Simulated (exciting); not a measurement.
Consider LiLuO2, space group I4_1/amd.

```cif
data_structure
_symmetry_space_group_name_H-M 'P 1'
_symmetry_Int_Tables_number 1
_cell_length_a 5.8367
_cell_length_b 5.8367
_cell_length_c 5.8367
_cell_angle_alpha 136.670
_cell_angle_beta 136.670
_cell_angle_gamma 62.947
_cell_volume 92.46
loop_
_atom_site_label
_atom_site_type_symbol
_atom_site_fract_x
_atom_site_fract_y
_atom_site_fract_z
_atom_site_occupancy
Lu1 Lu 0.75000 0.25000 0.50000 1
Lu2 Lu 0.00000 0.00000 0.00000 1
O3 O 0.97388 0.47388 0.50000 1
O4 O 0.52612 0.02612 0.50000 1
O5 O 0.22388 0.22388 0.00000 1
O6 O 0.77612 0.77612 0.00000 1
Li7 Li 0.50000 0.50000 0.00000 1
Li8 Li 0.25000 0.75000 0.50000 1
```

Absorber: atom 1, with 4 O at 2.17 Å and 2 O at 2.23 Å (distorted octahedral, site symmetry -4m2). Method: exciting, all-electron LAPW+lo, LDA, exchange and screened direct term (singlet BSE), 3×3×3 shifted k points, 42 conduction bands, |G+q| up to 3 bohr⁻¹ (2 in the exchange term), full RPA screening with nempty = 71, Lorentzian half width 2.34 eV.

What does the Lu L₃ spectrum look like, and is there a bound core exciton?

Bound core exciton? Yes on this mesh: the first bright state (over 5 % of the brightest) lies at -1.22 eV from the Kohn–Sham onset and at -1.64 eV from the lowest bare transition of its own mesh. Maxima (height): 2.1 eV (1.00).

Energy from the Kohn–Sham onset, core level to the lowest empty state found on the meshes used; Im ε in relative units:

| E (eV) | Im ε |
| --- | --- |
| -11.5 | 0.06 |
| -11.0 | 0.07 |
| -10.5 | 0.07 |
| -10.0 | 0.08 |
| -9.5 | 0.09 |
| -9.0 | 0.10 |
| -8.5 | 0.11 |
| -8.0 | 0.12 |
| -7.5 | 0.13 |
| -7.0 | 0.15 |
| -6.5 | 0.17 |
| -6.0 | 0.20 |
| -5.5 | 0.23 |
| -5.0 | 0.27 |
| -4.5 | 0.32 |
| -4.0 | 0.39 |
| -3.5 | 0.47 |
| -3.0 | 0.57 |
| -2.5 | 0.68 |
| -2.0 | 0.80 |
| -1.5 | 0.90 |
| -1.0 | 0.97 |
| -0.5 | 0.99 |
| 0.0 | 0.99 |
| 0.5 | 0.98 |
| 1.0 | 0.98 |
| 1.5 | 0.99 |
| 2.0 | 1.00 |
| 2.5 | 1.00 |
| 3.0 | 0.97 |
| 3.5 | 0.92 |
| 4.0 | 0.85 |
| 4.5 | 0.77 |
| 5.0 | 0.69 |
| 5.5 | 0.63 |
| 6.0 | 0.57 |
| 6.5 | 0.52 |
| 7.0 | 0.48 |
| 7.5 | 0.44 |
| 8.0 | 0.41 |
| 8.5 | 0.38 |
| 9.0 | 0.35 |
| 9.5 | 0.33 |
| 10.0 | 0.31 |
| 10.5 | 0.29 |
| 11.0 | 0.28 |
| 11.5 | 0.27 |
| 12.0 | 0.26 |
| 12.5 | 0.25 |
| 13.0 | 0.25 |
| 13.5 | 0.25 |
| 14.0 | 0.25 |
| 14.5 | 0.25 |
| 15.0 | 0.25 |
| 15.5 | 0.24 |
| 16.0 | 0.24 |
| 16.5 | 0.24 |
| 17.0 | 0.24 |
| 17.5 | 0.24 |
| 18.0 | 0.24 |
| 18.5 | 0.24 |
| 19.0 | 0.24 |
| 19.5 | 0.23 |
| 20.0 | 0.23 |
| 20.5 | 0.22 |
| 21.0 | 0.21 |

Binding energies aren't converged on 27 k points, and fine structure above the first lines is partly noise of the mesh. Exchange and the short-range direct term aren't converged in the kernel cutoff. The zero comes from the unshifted 3×3×5 ground-state mesh; it is exact only where the band minimum lies on that mesh. The conduction states carry no spin here, so the exchange coupling to the spinor core hole is only partly held. This core level is treated alone, with no coupling to its spin–orbit partner. The structure is a Materials Project entry, computed there, and may be a hypothetical form.

Wall times in the study that this comes from, which may hold more runs than are used here (exciting, LDA, LAPW, LiLuO2, 8 atoms), all on 4 MPI ranks of Arm Neoverse N1, shared host:

| run | k-mesh | empty bands | runs | wall time |
| --- | --- | --- | --- | --- |
| SCF | 3×3×5 | – | 2 | 1.9 to 2.1 min each |
| core-level BSE | 3×3×3 | 42 | 1 | 45 min |

Each time is that of one step. Some steps read the files of earlier runs, which need not all be listed here.

[Banner, clock and machine lines of the logs are left out without a mark of their own.]

[Logs are printed without paths, hosts, clocks, repeated set-up lines and the standing remarks that a program may print on its own settings, such as how far it seeks lower states.]

[Hosts, paths, dates, database ids (printed as entryN), source tags and the programs' standing remarks are cut or masked in the printed files.]
